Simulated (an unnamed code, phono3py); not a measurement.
Entries from a set of simulations; values are calculated unless marked as measured.

```
Phonon transport in BaO (Fm-3m)
1.0
     0.00000    2.71701    2.71701
     2.71701    0.00000    2.71701
     2.71701    2.71701    0.00000
Ba O
1 1
Direct
  0.00000 0.00000 0.00000
  0.50000 0.50000 0.50000
# method: DFT LDA, scalar-relativistic, plane waves, PAW
# program: unnamed code
# settings of one run: cutoff 420 eV, 6×6×6 k-mesh, fixed occupations, third order supercell 3×3×3, pair cutoff 4.856 Å, distances inside cutoff 3, atoms in the supercell 54, q-mesh of the transport sums 19×19×19, isotopes natural, dipole term asked on, 6×6×6 q-mesh
# cost: 4 runs, 31 min in all on 16 threads of Arm Neoverse N1, shared host (the runs of this entry)
# notes: The database entry behind the starting cell differs from later determinations by our own check (about 0.7 % short). The program’s warnings: rigid motions undeclared and third order batch solves more supercells. A measured thermal conductivity near room temperature is 2.3 W/m/K (arXiv:1611.05714); the calculated 3.52 W/m/K differs by +53 %. The relaxed cell is 4 % smaller in volume than the database cell, which stiffens most phonons and usually raises κ; no run here tested that. Four-phonon, defect and boundary scattering, which are left out, would lower the calculated value; thermal expansion is left out too. [rest of the remark cut]
# highest frequency: 405.2 cm⁻¹
# Debye temperature from the second moment: 337 K
# κ at 300 K (relaxation time): 3.251 W/m/K
# κ at 300 K (full solution): 3.522 W/m/K
# mean free path at half of κ: 3.45 nm
# share of κ above the three lowest branches: 0.293
```

[Logs are printed without paths, hosts, clocks, repeated set-up lines and the standing remarks that a program may print on its own settings, such as how far it seeks lower states.]

[Hosts, paths, dates, database ids (printed as entryN), source tags and the programs' standing remarks are cut or masked in the printed files.]

[A step with changed settings may run another functional than the one named; its input shows which.]
